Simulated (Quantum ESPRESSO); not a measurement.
# ZnSe (Stilleite) under uniaxial strain along [110]

How do the gap, the valleys and the masses of ZnSe (Stilleite) change under stress along [110]? The cell was relaxed beforehand at this level; its volume lies 3.3 % over that of the starting entry.

Main program and level: Quantum ESPRESSO 7.5; DFT PBE, scalar-relativistic, plane waves, PseudoDojo norm-conserving pseudopotentials, table sr-pbe-0.4.1-standard.

This is a report of a sequence of runs, with most program output left out.

## (1) The structure

It takes space group F-43m (No. 216, cubic). Conventional cell: a = 5.729 Å, b = 5.729 Å, c = 5.729 Å, α = 90.00°, β = 90.00°, γ = 90.00°. Zn has 4 Se at 2.48 Å nearest. Nearest to Se lie 4 Zn at 2.48 Å. Farther neighbours and most contacts between anions are not listed.

## (2) Ground state

The ground state of the cell from which the strained cells are made.

File scf.in:

```
&control
   calculation = 'scf'
   prefix = 'x'
   outdir = './tmp'
   pseudo_dir = './pseudo'
   tprnfor = .true.
   tstress = .true.
/
&system
   ibrav = 0
   nat = 2
   ntyp = 2
   ecutwfc = 86.0
   occupations = 'fixed'
   nbnd = 20
/
&electrons
   conv_thr = 1.0d-12
   mixing_beta = 0.7
   electron_maxstep = 100
/
ATOMIC_SPECIES
 Zn     65.3800  Zn.upf
 Se     78.9710  Se.upf
CELL_PARAMETERS angstrom
     0.000000000    2.864682497    2.864682497
     2.864682497    0.000000000    2.864682497
     2.864682497    2.864682497    0.000000000
ATOMIC_POSITIONS crystal
 Zn     0.000000000   0.000000000   0.000000000
 Se     0.750000000   0.750000000   0.750000000
K_POINTS automatic
 6 6 6 0 0 0
```

On the command line:

```
$ OMP_NUM_THREADS=1 mpirun -n 4 pw.x -nk 4 -in scf.in > scf.out
```

Run time: 6.5 s. Hardware: 4 MPI ranks of Arm Neoverse V2, shared host; peak memory 0.08 GiB; 26 s of CPU time.

This step gave:

```
free energy                  : -8988.7417 eV
energy per atom              : -4494.3709 eV
volume per atom              : 23.51 Å³
pressure                     : 0.01 GPa
gap on the ground-state mesh : 1.159 eV
```

At this level the gap is 1.16 eV on the k-mesh of the self-consistent run, which can miss the band edges.

## (3) Cell, strain +0 %

The unstrained member of the series.

Edit scf.in of step 2 so:

```diff
@@ -13,7 +13,8 @@
    ecutwfc = 86.0
-   occupations = 'fixed'
-   nbnd = 20
+   occupations = 'smearing'
+   smearing = 'gaussian'
+   degauss = 0.001
 /
 &electrons
-   conv_thr = 1.0d-12
+   conv_thr = 1.0d-10
    mixing_beta = 0.7
```

Wall time 7 s (4 MPI ranks); peak memory 0.08 GiB; 28 s of CPU time.

The pressure is 0.01 GPa.

The run ends at a pressure of 0.01 GPa.

## (4) Band edges, strain +0 %

The curvature is taken from levels at small steps around each extremum, in 13 directions and at two step lengths.

File bands.in:

```
&control
  verbosity = 'high'
   calculation = 'bands'
   prefix = 'x'
   outdir = './tmp'
   pseudo_dir = './pseudo'
/
&system
  nbnd = 26
   ibrav = 0
   nat = 2
   ntyp = 2
   ecutwfc = 86.0
   occupations = 'smearing'
   smearing = 'gaussian'
   degauss = 0.001
/
&electrons
  diago_full_acc = .true.
  diago_thr_init = 1.0d-9
   conv_thr = 1.0d-10
   mixing_beta = 0.7
   electron_maxstep = 100
/
ATOMIC_SPECIES
 Zn     65.3800  Zn.upf
 Se     78.9710  Se.upf
CELL_PARAMETERS angstrom
     0.000000000    2.864682497    2.864682497
     2.864682497    0.000000000    2.864682497
     2.864682497    2.864682497    0.000000000
ATOMIC_POSITIONS crystal
 Zn     0.000000000   0.000000000   0.000000000
 Se     0.750000000   0.750000000   0.750000000
K_POINTS crystal
 106
   0.000000000  0.000000000  0.000000000 1
   0.000000000  0.003647427  0.003647427 1
   0.003647427  0.000000000  0.003647427 1
   0.003647427  0.003647427  0.000000000 1
   0.002579120  0.002579120  0.005158241 1
  -0.002579120  0.002579120  0.000000000 1
   0.002579120  0.005158241  0.002579120 1
  -0.002579120  0.000000000  0.002579120 1
      [... 98 more points cut here ...]
```

On the command line:

```
$ OMP_NUM_THREADS=1 mpirun -n 4 pw.x -nk 4 -in bands.in > bands.out
```

Run time: 22 s. Hardware: 4 MPI ranks; peak memory 0.08 GiB.

Principal masses from central differences at 0.008 and 0.03 1/Å; none where several bands meet, where no mass tensor could be fitted or where the gap at the point is too small for a parabola; 0.04 and 0.08 1/Å away from Γ, extrapolated to zero step, since the plane-wave count jumps with k. Band extrema:

```csv
band,point,k1,k2,k3,valleys in the zone,degeneracy,E - E_VBM (eV),direct gap there (eV),m1 (m_e),m2 (m_e),m3 (m_e),DOS mass of one valley (m_e),conductivity mass (m_e),non-parabolicity (1/eV)
conduction,Γ,0,0,0,1,1,1.159,1.159,0.0897,0.0897,0.0897,0.0897,0.0897,0.88
valence,Γ,0,0,0,1,3,0,1.159,-,-,-,-,-,-
```

The gap is 1.159 eV. Spin–orbit coupling, left out, would remix the top valence bands.

## (5) Cell, strain -0.5 %

The strain along the axis is imposed. The two axes across it are adjusted in a few runs until their stresses vanish, with the ions relaxed where symmetry leaves them free; the last run is shown.

The cell differs from the one that the last finished run ended in (c 4.051 → 4.031 Å).

File relax.in:

```
&control
   calculation = 'relax'
   prefix = 'x'
   outdir = './tmp'
   pseudo_dir = './pseudo'
   tprnfor = .true.
   tstress = .true.
   forc_conv_thr = 1.5d-04
   etot_conv_thr = 1.0d-06
   nstep = 40
/
&system
   ibrav = 0
   nat = 2
   ntyp = 2
   ecutwfc = 86.0
   occupations = 'smearing'
   smearing = 'gaussian'
   degauss = 0.001
/
&electrons
   conv_thr = 1.0d-10
   mixing_beta = 0.7
   electron_maxstep = 100
/
&ions
/
ATOMIC_SPECIES
 Zn     65.3800  Zn.upf
 Se     78.9710  Se.upf
CELL_PARAMETERS angstrom
    -0.007541050    2.857900135    2.872561752
     2.857900135   -0.007541050    2.872561752
     2.850359085    2.850359085    0.000000000
ATOMIC_POSITIONS crystal
 Zn     0.000000000   0.000000000   0.000000000
 Se     0.750000000   0.750000000   0.750000000
K_POINTS automatic
 6 6 6 0 0 0
```

On the command line:

```
$ OMP_NUM_THREADS=1 mpirun -n 4 pw.x -nk 4 -in relax.in > relax.out
```

Wall time 54 s (4 MPI ranks); peak memory 0.18 GiB.

No atom moved by 0.005 Å in the relaxation.

With a free strain of +0.03 % and +0.27 %, built into this cell, the stress on the free axes is gone.

## (6) Band edges, strain -0.5 %

File bands.in:

```
&control
  verbosity = 'high'
   calculation = 'bands'
   prefix = 'x'
   outdir = './tmp'
   pseudo_dir = './pseudo'
/
&system
  nbnd = 26
   ibrav = 0
   nat = 2
   ntyp = 2
   ecutwfc = 86.0
   occupations = 'smearing'
   smearing = 'gaussian'
   degauss = 0.001
/
&electrons
  diago_full_acc = .true.
  diago_thr_init = 1.0d-9
   conv_thr = 1.0d-10
   mixing_beta = 0.7
   electron_maxstep = 100
/
ATOMIC_SPECIES
 Zn     65.3800  Zn.upf
 Se     78.9710  Se.upf
CELL_PARAMETERS angstrom
    -0.007541050    2.857900135    2.872561752
     2.857900135   -0.007541050    2.872561752
     2.850359085    2.850359085    0.000000000
ATOMIC_POSITIONS crystal
 Zn     0.000428801   0.000428801  -0.000428801
 Se     0.749571199   0.749571199   0.750428801
K_POINTS crystal
 106
   0.000000000  0.000000000  0.000000000 1
  -0.000009602  0.003638791  0.003629190 1
   0.003638791 -0.000009602  0.003629190 1
   0.003657459  0.003657459  0.000000000 1
   0.002566225  0.002566225  0.005132450 1
  -0.002579803  0.002579803  0.000000000 1
   0.002579425  0.005159228  0.002566225 1
  -0.002593004 -0.000013200  0.002566225 1
      [... 98 more points cut here ...]
```

On the command line:

```
$ OMP_NUM_THREADS=1 mpirun -n 4 pw.x -nk 4 -in bands.in > bands.out
```

Wall time 20 s (4 MPI ranks); peak memory 0.18 GiB; 80 s of CPU time.

Principal masses from central differences at 0.008 and 0.03 1/Å; none where several bands meet, where no mass tensor could be fitted or where the gap at the point is too small for a parabola; 0.04 and 0.08 1/Å away from Γ, extrapolated to zero step, since the plane-wave count jumps with k; none for the valence maximum, since another band lies close below it and the curvature changes within a few kT or between the two step lengths. Band extrema:

| band | point | k1 | k2 | k3 | valleys in the zone | degeneracy | E - E_VBM (eV) | direct gap there (eV) | m1 (m_e) | m2 (m_e) | m3 (m_e) | DOS mass of one valley (m_e) | conductivity mass (m_e) | non-parabolicity (1/eV) |
| --- | --- | --- | --- | --- | --- | --- | --- | --- | --- | --- | --- | --- | --- | --- |
| conduction | Γ | 0 | 0 | 0 | 1 | 1 | 1.146 | 1.146 | 0.0897 | 0.0902 | 0.0905 | 0.0901 | 0.0901 | 0.87 |
| valence | Γ | 0 | 0 | 0 | 1 | 1 | 0 | 1.146 | - | - | - | - | - | - |

The gap is 1.146 eV, -13 meV against the first member of the series.

## (7) Cell, strain +0.5 %

The cell differs from the one that the last finished run ended in (c 4.031 → 4.072 Å, α 60.2 → 59.8°, β 60.2 → 59.8°; other edges change by under 0.2 %).

Edit relax.in of step 5 so:

```diff
@@ -31,5 +31,5 @@
 CELL_PARAMETERS angstrom
-    -0.007541050    2.857900135    2.872561752
-     2.857900135   -0.007541050    2.872561752
-     2.850359085    2.850359085    0.000000000
+     0.007391519    2.871614391    2.857323799
+     2.871614391    0.007391519    2.857323799
+     2.879005909    2.879005909    0.000000000
 ATOMIC_POSITIONS crystal
```

On the command line:

```
$ OMP_NUM_THREADS=1 mpirun -n 4 pw.x -nk 4 -in relax.in > relax.out
```

It took 54 s on 4 MPI ranks; peak memory 0.18 GiB.

No atom moved by 0.005 Å in the relaxation.

With a free strain of -0.02 % and -0.26 %, built into this cell, the stress on the free axes is gone.

## (8) Band edges, strain +0.5 %

File bands.in:

```
&control
  verbosity = 'high'
   calculation = 'bands'
   prefix = 'x'
   outdir = './tmp'
   pseudo_dir = './pseudo'
/
&system
  nbnd = 26
   ibrav = 0
   nat = 2
   ntyp = 2
   ecutwfc = 86.0
   occupations = 'smearing'
   smearing = 'gaussian'
   degauss = 0.001
/
&electrons
  diago_full_acc = .true.
  diago_thr_init = 1.0d-9
   conv_thr = 1.0d-10
   mixing_beta = 0.7
   electron_maxstep = 100
/
ATOMIC_SPECIES
 Zn     65.3800  Zn.upf
 Se     78.9710  Se.upf
CELL_PARAMETERS angstrom
     0.007391519    2.871614391    2.857323799
     2.871614391    0.007391519    2.857323799
     2.879005909    2.879005909    0.000000000
ATOMIC_POSITIONS crystal
 Zn    -0.000413221  -0.000413221   0.000413221
 Se     0.750413221   0.750413221   0.749586779
K_POINTS crystal
 106
   0.000000000  0.000000000  0.000000000 1
   0.000009411  0.003656253  0.003665664 1
   0.003656253  0.000009411  0.003665664 1
   0.003638058  0.003638058  0.000000000 1
   0.002592016  0.002592016  0.005184032 1
  -0.002578707  0.002578707  0.000000000 1
   0.002579150  0.005157857  0.002592016 1
  -0.002565841  0.000012866  0.002592016 1
      [... 98 more points cut here ...]
```

On the command line:

```
$ OMP_NUM_THREADS=1 mpirun -n 4 pw.x -nk 4 -in bands.in > bands.out
```

Elapsed: 22 s, on 4 MPI ranks; peak memory 0.18 GiB.

Principal masses from central differences at 0.008 and 0.03 1/Å; none where several bands meet, where no mass tensor could be fitted or where the gap at the point is too small for a parabola; 0.04 and 0.08 1/Å away from Γ, extrapolated to zero step, since the plane-wave count jumps with k; none for the valence maximum, since another band lies close below it and the curvature changes within a few kT or between the two step lengths. Band extrema:

```csv
band,point,k1,k2,k3,valleys in the zone,degeneracy,E - E_VBM (eV),direct gap there (eV),m1 (m_e),m2 (m_e),m3 (m_e),DOS mass of one valley (m_e),conductivity mass (m_e),non-parabolicity (1/eV)
conduction,Γ,0,0,0,1,1,1.139,1.139,0.0889,0.0892,0.0897,0.0893,0.0893,0.88
valence,Γ,0,0,0,1,1,0,1.139,-,-,-,-,-,-
```

The gap is 1.139 eV, -21 meV against the first member of the series.

## (9) Cell, strain -1 %

The cell differs from the one that the last finished run ended in (c 4.072 → 4.011 Å, α 59.8 → 60.3°, β 59.8 → 60.3°; other edges change by under 0.2 %).

Edit relax.in of step 7 so:

```diff
@@ -31,5 +31,5 @@
 CELL_PARAMETERS angstrom
-     0.007391519    2.871614391    2.857323799
-     2.871614391    0.007391519    2.857323799
-     2.879005909    2.879005909    0.000000000
+    -0.014776186    2.850811858    2.880358872
+     2.850811858   -0.014776186    2.880358872
+     2.836035672    2.836035672    0.000000000
 ATOMIC_POSITIONS crystal
```

On the command line:

```
$ OMP_NUM_THREADS=1 mpirun -n 4 pw.x -nk 4 -in relax.in > relax.out
```

It took 57 s on 4 MPI ranks; peak memory 0.18 GiB.

No atom moved by 0.005 Å in the relaxation.

With a free strain of +0.03 % and +0.55 %, built into this cell, the stress on the free axes is gone.

## (10) Band edges, strain -1 %

File bands.in:

```
&control
  verbosity = 'high'
   calculation = 'bands'
   prefix = 'x'
   outdir = './tmp'
   pseudo_dir = './pseudo'
/
&system
  nbnd = 26
   ibrav = 0
   nat = 2
   ntyp = 2
   ecutwfc = 86.0
   occupations = 'smearing'
   smearing = 'gaussian'
   degauss = 0.001
/
&electrons
  diago_full_acc = .true.
  diago_thr_init = 1.0d-9
   conv_thr = 1.0d-10
   mixing_beta = 0.7
   electron_maxstep = 100
/
ATOMIC_SPECIES
 Zn     65.3800  Zn.upf
 Se     78.9710  Se.upf
CELL_PARAMETERS angstrom
    -0.014776186    2.850811858    2.880358872
     2.850811858   -0.014776186    2.880358872
     2.836035672    2.836035672    0.000000000
ATOMIC_POSITIONS crystal
 Zn     0.000847000   0.000847000  -0.000847000
 Se     0.749153000   0.749153000   0.750847000
K_POINTS crystal
 106
   0.000000000  0.000000000  0.000000000 1
  -0.000018814  0.003629766  0.003610953 1
   0.003629766 -0.000018814  0.003610953 1
   0.003667387  0.003667387  0.000000000 1
   0.002553329  0.002553329  0.005106658 1
  -0.002579936  0.002579936  0.000000000 1
   0.002579931  0.005159867  0.002553329 1
  -0.002606537 -0.000026602  0.002553329 1
      [... 98 more points cut here ...]
```

On the command line:

```
$ OMP_NUM_THREADS=1 mpirun -n 4 pw.x -nk 4 -in bands.in > bands.out
```

Elapsed: 20 s, on 4 MPI ranks; peak memory 0.18 GiB.

Principal masses from central differences at 0.008 and 0.03 1/Å; none where several bands meet, where no mass tensor could be fitted or where the gap at the point is too small for a parabola; 0.04 and 0.08 1/Å away from Γ, extrapolated to zero step, since the plane-wave count jumps with k; none for the valence maximum, since another band lies close below it and the curvature changes within a few kT or between the two step lengths. Band extrema:

| band | point | k1 | k2 | k3 | valleys in the zone | degeneracy | E - E_VBM (eV) | direct gap there (eV) | m1 (m_e) | m2 (m_e) | m3 (m_e) | DOS mass of one valley (m_e) | conductivity mass (m_e) | non-parabolicity (1/eV) |
| --- | --- | --- | --- | --- | --- | --- | --- | --- | --- | --- | --- | --- | --- | --- |
| conduction | Γ | 0 | 0 | 0 | 1 | 1 | 1.133 | 1.133 | 0.0896 | 0.0907 | 0.0912 | 0.0905 | 0.0905 | 0.87 |
| valence | Γ | 0 | 0 | 0 | 1 | 1 | 0 | 1.133 | - | - | - | - | - | - |

The gap is 1.133 eV, -27 meV against the first member of the series.

## (11) Cell, strain +1 %

The cell differs from the one that the last finished run ended in (c 4.011 → 4.092 Å, α 60.3 → 59.7°, β 60.3 → 59.7°; other edges change by under 0.2 %).

Edit relax.in of step 9 so:

```diff
@@ -31,5 +31,5 @@
 CELL_PARAMETERS angstrom
-    -0.014776186    2.850811858    2.880358872
-     2.850811858   -0.014776186    2.880358872
-     2.836035672    2.836035672    0.000000000
+     0.014670876    2.878658446    2.849559288
+     2.878658446    0.014670876    2.849559288
+     2.893329322    2.893329322    0.000000000
 ATOMIC_POSITIONS crystal
```

On the command line:

```
$ OMP_NUM_THREADS=1 mpirun -n 4 pw.x -nk 4 -in relax.in > relax.out
```

Run time: 57 s. Hardware: 4 MPI ranks; peak memory 0.18 GiB.

With a free strain of -0.02 % and -0.53 %, built into this cell, the stress on the free axes is gone.

## (12) Band edges, strain +1 %

File bands.in:

```
&control
  verbosity = 'high'
   calculation = 'bands'
   prefix = 'x'
   outdir = './tmp'
   pseudo_dir = './pseudo'
/
&system
  nbnd = 26
   ibrav = 0
   nat = 2
   ntyp = 2
   ecutwfc = 86.0
   occupations = 'smearing'
   smearing = 'gaussian'
   degauss = 0.001
/
&electrons
  diago_full_acc = .true.
  diago_thr_init = 1.0d-9
   conv_thr = 1.0d-10
   mixing_beta = 0.7
   electron_maxstep = 100
/
ATOMIC_SPECIES
 Zn     65.3800  Zn.upf
 Se     78.9710  Se.upf
CELL_PARAMETERS angstrom
     0.014670876    2.878658446    2.849559288
     2.878658446    0.014670876    2.849559288
     2.893329322    2.893329322    0.000000000
ATOMIC_POSITIONS crystal
 Zn    -0.000813414  -0.000813414   0.000813414
 Se     0.750813414   0.750813414   0.749186586
K_POINTS crystal
 106
   0.000000000  0.000000000  0.000000000 1
   0.000018680  0.003665222  0.003683901 1
   0.003665222  0.000018680  0.003683901 1
   0.003628172  0.003628172  0.000000000 1
   0.002604912  0.002604912  0.005209823 1
  -0.002578495  0.002578495  0.000000000 1
   0.002578713  0.005157208  0.002604912 1
  -0.002552296  0.000026198  0.002604912 1
      [... 98 more points cut here ...]
```

On the command line:

```
$ OMP_NUM_THREADS=1 mpirun -n 4 pw.x -nk 4 -in bands.in > bands.out
```

Elapsed: 21 s, on 4 MPI ranks; peak memory 0.18 GiB.

Principal masses from central differences at 0.008 and 0.03 1/Å; none where several bands meet, where no mass tensor could be fitted or where the gap at the point is too small for a parabola; 0.04 and 0.08 1/Å away from Γ, extrapolated to zero step, since the plane-wave count jumps with k; none for the valence maximum, since another band lies close below it and the curvature changes within a few kT or between the two step lengths. Band extrema:

| band | point | k1 | k2 | k3 | valleys in the zone | degeneracy | E - E_VBM (eV) | direct gap there (eV) | m1 (m_e) | m2 (m_e) | m3 (m_e) | DOS mass of one valley (m_e) | conductivity mass (m_e) | non-parabolicity (1/eV) |
| --- | --- | --- | --- | --- | --- | --- | --- | --- | --- | --- | --- | --- | --- | --- |
| conduction | Γ | 0 | 0 | 0 | 1 | 1 | 1.118 | 1.118 | 0.0882 | 0.0886 | 0.0897 | 0.0888 | 0.0888 | 0.89 |
| valence | Γ | 0 | 0 | 0 | 1 | 1 | 0 | 1.118 | - | - | - | - | - | - |

The gap is 1.118 eV, -41 meV against the first member of the series.

## (13) Cell, strain -1.5 %

The cell differs from the one that the last finished run ended in (c 4.092 → 3.991 Å, α 59.7 → 60.5°, β 59.7 → 60.5°; other edges change by under 0.2 %).

Edit relax.in of step 11 so:

```diff
@@ -31,5 +31,5 @@
 CELL_PARAMETERS angstrom
-     0.014670876    2.878658446    2.849559288
-     2.878658446    0.014670876    2.849559288
-     2.893329322    2.893329322    0.000000000
+    -0.022081713    2.843793973    2.888134857
+     2.843793973   -0.022081713    2.888134857
+     2.821712260    2.821712260    0.000000000
 ATOMIC_POSITIONS crystal
```

On the command line:

```
$ OMP_NUM_THREADS=1 mpirun -n 4 pw.x -nk 4 -in relax.in > relax.out
```

Elapsed: 60 s, on 4 MPI ranks; peak memory 0.18 GiB.

With a free strain of +0.04 % and +0.82 %, built into this cell, the stress on the free axes is gone.

## (14) Band edges, strain -1.5 %

File bands.in:

```
&control
  verbosity = 'high'
   calculation = 'bands'
   prefix = 'x'
   outdir = './tmp'
   pseudo_dir = './pseudo'
/
&system
  nbnd = 26
   ibrav = 0
   nat = 2
   ntyp = 2
   ecutwfc = 86.0
   occupations = 'smearing'
   smearing = 'gaussian'
   degauss = 0.001
/
&electrons
  diago_full_acc = .true.
  diago_thr_init = 1.0d-9
   conv_thr = 1.0d-10
   mixing_beta = 0.7
   electron_maxstep = 100
/
ATOMIC_SPECIES
 Zn     65.3800  Zn.upf
 Se     78.9710  Se.upf
CELL_PARAMETERS angstrom
    -0.022081713    2.843793973    2.888134857
     2.843793973   -0.022081713    2.888134857
     2.821712260    2.821712260    0.000000000
ATOMIC_POSITIONS crystal
 Zn     0.001275571   0.001275571  -0.001275571
 Se     0.748724429   0.748724429   0.751275571
K_POINTS crystal
 106
   0.000000000  0.000000000  0.000000000 1
  -0.000028115  0.003620831  0.003592716 1
   0.003620831 -0.000028115  0.003592716 1
   0.003677288  0.003677288  0.000000000 1
   0.002540434  0.002540434  0.005080867 1
  -0.002580195  0.002580195  0.000000000 1
   0.002580354  0.005160549  0.002540434 1
  -0.002620115 -0.000039921  0.002540434 1
      [... 98 more points cut here ...]
```

On the command line:

```
$ OMP_NUM_THREADS=1 mpirun -n 4 pw.x -nk 4 -in bands.in > bands.out
```

The job ended after 20 s (4 MPI ranks; peak memory 0.18 GiB).

Principal masses from central differences at 0.008 and 0.03 1/Å; none where several bands meet, where no mass tensor could be fitted or where the gap at the point is too small for a parabola; 0.04 and 0.08 1/Å away from Γ, extrapolated to zero step, since the plane-wave count jumps with k; none for the valence maximum, since another band lies close below it and the curvature changes within a few kT or between the two step lengths. Band extrema:

```csv
band,point,k1,k2,k3,valleys in the zone,degeneracy,E - E_VBM (eV),direct gap there (eV),m1 (m_e),m2 (m_e),m3 (m_e),DOS mass of one valley (m_e),conductivity mass (m_e),non-parabolicity (1/eV)
conduction,Γ,0,0,0,1,1,1.118,1.118,0.0895,0.0911,0.092,0.0909,0.0909,0.86
valence,Γ,0,0,0,1,1,0,1.118,-,-,-,-,-,-
```

The gap is 1.118 eV, -42 meV against the first member of the series.

[end of part 1 of 2]

[Launcher and loader lines and one remark on files are left out of these logs.]

[Logs are printed without paths, hosts, clocks, repeated set-up lines and the standing remarks that a program may print on its own settings, such as how far it seeks lower states.]

[Hosts, paths, dates, database ids (printed as entryN), source tags and the programs' standing remarks are cut or masked in the printed files.]
